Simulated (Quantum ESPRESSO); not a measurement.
# HoAl3: which magnetic order is lowest

Does HoAl3 prefer parallel or opposed moments, or none?

Calculated with Quantum ESPRESSO 7.5; PBE with U = 7.5 eV on Ho f (atomic projectors); plane waves with SSSP 1.3 efficiency PBE potentials, no spin-orbit coupling.

### Step 1. Set-up

It takes space group Pm-3m (No. 221, cubic). The conventional cell has a = 4.215 Å, b = 4.215 Å, c = 4.215 Å, α = 90.00°, β = 90.00°, γ = 90.00°. Nearest to Ho lie 12 Al at 2.98 Å. Al has 4 Ho at 2.98 Å and 8 Al at 2.98 Å nearest. Farther neighbours are not listed.

Structure file:

```cif
data_structure
_symmetry_space_group_name_H-M 'Pm-3m'
_symmetry_Int_Tables_number 221
_cell_length_a 4.2149
_cell_length_b 4.2149
_cell_length_c 4.2149
_cell_angle_alpha 90.000
_cell_angle_beta 90.000
_cell_angle_gamma 90.000
_cell_volume 74.88
loop_
_atom_site_label
_atom_site_type_symbol
_atom_site_symmetry_multiplicity
_atom_site_Wyckoff_symbol
_atom_site_fract_x
_atom_site_fract_y
_atom_site_fract_z
_atom_site_occupancy
Ho1 Ho 1 a 0.00000 0.00000 0.00000 1
Al1 Al 3 c 0.00000 0.50000 0.50000 1
```

The cell comes from Materials Project 2023-11-01, a database of computed structures, and need not be the stable phase.

### Step 2. Run 1, typed as ferro +

The signs are those of the starting moments on the seeded atoms, the atoms that are given a moment.

pw.in reads:

```
&CONTROL
  calculation = 'scf'
  prefix = 'pwscf'
  outdir = './tmp'
  pseudo_dir = './pseudo'
  disk_io = 'nowf'
/
&SYSTEM
  ibrav = 0
  celldm(1) = 8
  nat = 4
  ntyp = 2
  ecutwfc = 50
  ecutrho = 400
  nbnd = 25
  occupations = 'smearing'
  smearing = 'fd'
  degauss = 0.00367493
  nspin = 2
  starting_magnetization(1) = 0.1905
  starting_magnetization(2) = 0
/
&ELECTRONS
  conv_thr = 8d-09
  electron_maxstep = 150
  mixing_beta = 0.3
/
ATOMIC_SPECIES
Ho    164.9303 Ho.paw.z_21.atompaw.wentzcovitch.v1.2.upf
Al     26.9815 Al.pbe-n-kjpaw_psl.1.0.0.UPF
CELL_PARAMETERS alat
   0.9956298412793    0.0000000000000    0.0000000000000
   0.0000000000000    0.9956298412793    0.0000000000000
   0.0000000000000    0.0000000000000    0.9956298412793
ATOMIC_POSITIONS crystal
Ho      0.0000000000    0.0000000000    0.0000000000
Al      0.0000000000    0.5000000000    0.5000000000
Al      0.5000000000    0.5000000000    0.0000000000
Al      0.5000000000    0.0000000000    0.5000000000
K_POINTS automatic
6 6 6 0 0 0
HUBBARD {atomic}
U Ho-4f 7.5000
```

On the command line:

```bash
$ OMP_NUM_THREADS=1 mpirun -n 4 pw.x -nk 4 -in pw.in > pw.out
```

Output:

```text
Program PWSCF v.7.5 starts

     file Ho.paw.z_21.atompaw.wentzcovitch.v1.2.upf: wavefunction(s)  6S 0P 5D 0D 4F 0F renormalized
     file Al.pbe-n-kjpaw_psl.1.0.0.UPF: wavefunction(s)  3S 3P renormalized
     Message from routine setup:
     using ibrav=0 with symmetry is DISCOURAGED, use correct ibrav instead

     K-points division:     npool     =       4
     Subspace diagonalization in iterative solution of the eigenvalue problem:

     G-vector sticks info
     --------------------
     sticks:   dense  smooth     PW     G-vecs:    dense   smooth      PW
     Sum        2025    1005    293                68243    24111    3911

     Using Slab Decomposition

     bravais-lattice index     =            0
     lattice parameter (alat)  =       8.0000  a.u.
     unit-cell volume          =     505.3167 (a.u.)^3
     number of atoms/cell      =            4
     number of atomic types    =            2
     number of electrons       =        30.00
     number of Kohn-Sham states=           25
     kinetic-energy cutoff     =      50.0000  Ry
     charge density cutoff     =     400.0000  Ry
     scf convergence threshold =      8.0E-09
     mixing beta               =       0.3000
     number of iterations used =            8  plain     mixing
     Exchange-correlation= SLA  PW   PBX  PBC
                           (   1   4   3   4   0   0   0)
     Hubbard projectors: atomic
     Hubbard parameters of DFT+U (Dudarev formulation) in eV:
     U(Ho-4f) =  7.5000

     Internal variables: lda_plus_u =T, lda_plus_u_kind = 0

     Internal variables: orbital_resolved =F, hub_pot_fix =F, apply_U = F

     celldm(1)=   8.000000  celldm(2)=   0.000000  celldm(3)=   0.000000
     celldm(4)=   0.000000  celldm(5)=   0.000000  celldm(6)=   0.000000

     crystal axes: (cart. coord. in units of alat)
               a(1) = (   0.995630   0.000000   0.000000 )
               a(2) = (   0.000000   0.995630   0.000000 )
               a(3) = (   0.000000   0.000000   0.995630 )

     reciprocal axes: (cart. coord. in units 2 pi/alat)
               b(1) = (  1.004389  0.000000  0.000000 )
               b(2) = (  0.000000  1.004389  0.000000 )
               b(3) = (  0.000000  0.000000  1.004389 )

     PseudoPot. # 1 for Ho read from file:
     Ho.paw.z_21.atompaw.wentzcovitch.v1.2.upf
     Pseudo is Projector augmented-wave + core cor, Zval = 21.0
     Generated using ATOMPAW code
     Shape of augmentation charge: BESSEL
     Using radial grid of 1114 points,  8 beta functions with:
                l(1) =   0
                l(2) =   0
                l(3) =   1
                l(4) =   1
                l(5) =   2
                l(6) =   2
                l(7) =   3
                l(8) =   3
     Q(r) pseudized with 0 coefficients

     PseudoPot. # 2 for Al read from file:
     Al.pbe-n-kjpaw_psl.1.0.0.UPF
     Pseudo is Projector augmented-wave + core cor, Zval =  3.0
     Generated using "atomic" code by A. Dal Corso  v.5.1
     Shape of augmentation charge: PSQ
     Using radial grid of 1135 points,  6 beta functions with:
                l(1) =   0
                l(2) =   0
                l(3) =   1
                l(4) =   1
                l(5) =   2
                l(6) =   2
     Q(r) pseudized with 0 coefficients

     atomic species   valence    mass     pseudopotential
     Ho               21.00   164.93030     Ho( 1.00)
     Al                3.00    26.98150     Al( 1.00)

     Starting magnetic structure
     atomic species   magnetization
     Ho              0.191
     Al              0.000

     48 Sym. Ops., with inversion, found

   Cartesian axes

     site n.     atom                  positions (alat units)
         1        Ho     tau(   1) = (   0.0000000   0.0000000   0.0000000  )
         2        Al     tau(   2) = (   0.0000000   0.4978149   0.4978149  )
         3        Al     tau(   3) = (   0.4978149   0.4978149   0.0000000  )
         4        Al     tau(   4) = (   0.4978149   0.0000000   0.4978149  )

     number of k points=    20  Fermi-Dirac smearing, width (Ry)=  0.0037
                       cart. coord. in units 2pi/alat
        k(    1) = (   0.0000000   0.0000000   0.0000000), wk =   0.0046296
        k(    2) = (   0.0000000   0.0000000   0.1673982), wk =   0.0277778
        k(    3) = (   0.0000000   0.0000000   0.3347964), wk =   0.0277778
        k(    4) = (   0.0000000   0.0000000  -0.5021947), wk =   0.0138889
        k(    5) = (   0.0000000   0.1673982   0.1673982), wk =   0.0555556
        [... 15 further k-points ...]

     Dense  grid:    68243 G-vectors     FFT dimensions: (  54,  54,  54)

     Smooth grid:    24111 G-vectors     FFT dimensions: (  36,  36,  36)

     Generating pointlists ...
     new r_m :   0.2904 (alat units)  2.3233 (a.u.) for type    1
     new r_m :   0.2904 (alat units)  2.3233 (a.u.) for type    2

     Initial potential from superposition of free atoms

     starting charge      29.9888, renormalised to      30.0000

     STARTING HUBBARD OCCUPATIONS:

     =================== HUBBARD OCCUPATIONS ===================
     ------------------------ ATOM    1 ------------------------
     Tr[ns(  1)] (up, down, total) =   7.00000  3.00000 10.00000
     Atomic magnetic moment for atom   1 =   4.00000
     [... lines left out ...]
     Number of occupied Hubbard levels =   10.0000

     Atomic wfc used for Hubbard projectors are NOT orthogonalized

     Starting wfcs are   44 randomized atomic wfcs
     Checking if some PAW data can be deallocated...

     Self-consistent Calculation

     iteration #  1     ecut=    50.00 Ry     beta= 0.30
     Davidson diagonalization with overlap
     ethr =  1.00E-02,  avg # of iterations =  4.3

     =================== HUBBARD OCCUPATIONS ===================
     ------------------------ ATOM    1 ------------------------
     Tr[ns(  1)] (up, down, total) =   7.00971  5.48526 12.49497
     Atomic magnetic moment for atom   1 =   1.52446
     [... lines left out ...]
     Number of occupied Hubbard levels =   12.4950

     total energy              =    -945.85879275 Ry
     estimated scf accuracy    <       3.10067795 Ry

     total magnetization       =     1.96 Bohr mag/cell
     absolute magnetization    =     1.97 Bohr mag/cell

     iteration #  2     ecut=    50.00 Ry     beta= 0.30
     Davidson diagonalization with overlap
     ethr =  1.00E-02,  avg # of iterations =  3.1

     total energy              =    -943.15288531 Ry
     estimated scf accuracy    <      73.93724909 Ry

     total magnetization       =     0.71 Bohr mag/cell
     absolute magnetization    =     0.84 Bohr mag/cell

     iteration #  3     ecut=    50.00 Ry     beta= 0.30
     Davidson diagonalization with overlap
     ethr =  1.00E-02,  avg # of iterations =  2.3

     total energy              =    -947.60500853 Ry
     estimated scf accuracy    <       0.54819944 Ry

     total magnetization       =     2.61 Bohr mag/cell
     absolute magnetization    =     2.64 Bohr mag/cell

     [... further iterations left out ...]

     iteration # 20     ecut=    50.00 Ry     beta= 0.30
     Davidson diagonalization with overlap
     ethr =  2.16E-07,  avg # of iterations =  2.0

     total energy              =    -948.20436212 Ry
     estimated scf accuracy    <       0.00000605 Ry

     total magnetization       =     4.04 Bohr mag/cell
     absolute magnetization    =     4.12 Bohr mag/cell

     iteration # 21     ecut=    50.00 Ry     beta= 0.30
     Davidson diagonalization with overlap
     ethr =  2.02E-08,  avg # of iterations =  2.9

     total energy              =    -948.20436563 Ry
     estimated scf accuracy    <       0.00000007 Ry

     total magnetization       =     4.04 Bohr mag/cell
     absolute magnetization    =     4.12 Bohr mag/cell

     iteration # 22     ecut=    50.00 Ry     beta= 0.30
     Davidson diagonalization with overlap
     ethr =  2.17E-10,  avg # of iterations =  4.8

     total energy              =    -948.20436571 Ry
     estimated scf accuracy    <       0.00000003 Ry

     total magnetization       =     4.04 Bohr mag/cell
     absolute magnetization    =     4.12 Bohr mag/cell

     iteration # 23     ecut=    50.00 Ry     beta= 0.30
     Davidson diagonalization with overlap
     ethr =  8.44E-11,  avg # of iterations =  2.2

     Magnetic moment per site  (integrated on atomic sphere of radius R)
     atom   1 (R=0.290)  charge= 18.8739  magn=  4.0456
     atom   2 (R=0.290)  charge=  1.9172  magn= -0.0102
     atom   3 (R=0.290)  charge=  1.9172  magn= -0.0102
     atom   4 (R=0.290)  charge=  1.9172  magn= -0.0102

     End of self-consistent calculation

     =================== HUBBARD OCCUPATIONS ===================
     ------------------------ ATOM    1 ------------------------
     Tr[ns(  1)] (up, down, total) =   7.01340  3.01221 10.02561
     Atomic magnetic moment for atom   1 =   4.00119
     [... lines left out ...]
     Number of occupied Hubbard levels =   10.0256

     [... lines left out ...]
     the Fermi energy is    10.7248 ev

!    total energy              =    -948.20436573 Ry
     total all-electron energy =     -2286.632710 Ry
     estimated scf accuracy    <          1.2E-09 Ry
     smearing contrib. (-TS)   =      -0.00110961 Ry
     internal energy E=F+TS    =    -948.20325612 Ry

     The total energy is F=E-TS. E is the sum of the following terms:
     one-electron contribution =    -261.22768460 Ry
     hartree contribution      =     139.06780721 Ry
     xc contribution           =     -38.31416208 Ry
     ewald contribution        =    -198.30468822 Ry
     Hubbard energy            =      -0.00030537 Ry
     one-center paw contrib.   =    -589.42422307 Ry

     total magnetization       =     4.04 Bohr mag/cell
     absolute magnetization    =     4.12 Bohr mag/cell

     convergence has been achieved in  23 iterations

=------------------------------------------------------------------------------=
   JOB DONE.
=------------------------------------------------------------------------------=
```

Elapsed: 78 s, on 4 MPI ranks of Arm Neoverse V1, shared host; peak memory 1 GiB.

Spin moment in the atom's sphere by atom:

| atom | spin moment in the atom's sphere (μB) |
| --- | --- |
| Ho1 | 4.05 |
| Al2 | -0.01 |
| Al3 | -0.01 |
| Al4 | -0.01 |

Read from the output:

```yaml
smearing_term_ts: 0.01510 eV
magnetization: 4.035 μB
absolute_magnetization: 4.118 μB
final_state: ferromagnetic
```

Spin density in the ac plane at fractional y = 0.000, with atoms of Ho and Al within 0.2 Å of it.

Ten even steps from '_' (0.0 e/Å³) to '@' (6.4 e/Å³), each cell a mean:
```
%%==..__________________::**
--..______________________::
____________________________
____________________________
____________________________
____________________________
____________________________
____________________________
____________________________
____________________________
____________________________
..________________________..
**--____________________..==
@@**..__________________--%%
```
Columns run along a (4.2 Å), rows up along c (4.2 Å). Atoms in or near the plane, at fractional coordinates: Ho at (0.00, 0.00), Al at (0.50, 0.50).

Valence density in the ac plane at fractional y = 0.000, with atoms of Ho and Al within 0.2 Å of it. It is the smooth field of the valence electrons, not physical close to the nuclei.

Ten steps, logarithmic in the rise over the least value, from '0' (0 e/Å³) to '9' (19 e/Å³), each cell a mean:
```
98630000001479
87420000001367
44210000000134
11100000000011
00000000000000
00000000000000
00000011000000
00000001000000
00000000000000
00000000000000
32100000000123
65310000001246
98520000001478
99630000001489
```
Columns run along a (4.2 Å), rows up along c (4.2 Å). Atoms in or near the plane, at fractional coordinates: Ho at (0.00, 0.00), Al at (0.50, 0.50).

(Part 1 of 3 ends here.)

[Logs and program files are shortened in this print: banners, set-up blocks, solver, clock and traceback lines can be left out without a mark of their own.]

[Logs are printed without paths, hosts, clocks, repeated set-up lines and the standing remarks that a program may print on its own settings, such as how far it seeks lower states.]

[Hosts, paths, dates, database ids (printed as entryN), source tags and the programs' standing remarks are cut or masked in the printed files.]

[Where a cell is said to come from a database of computed structures, the database is the Materials Project.]
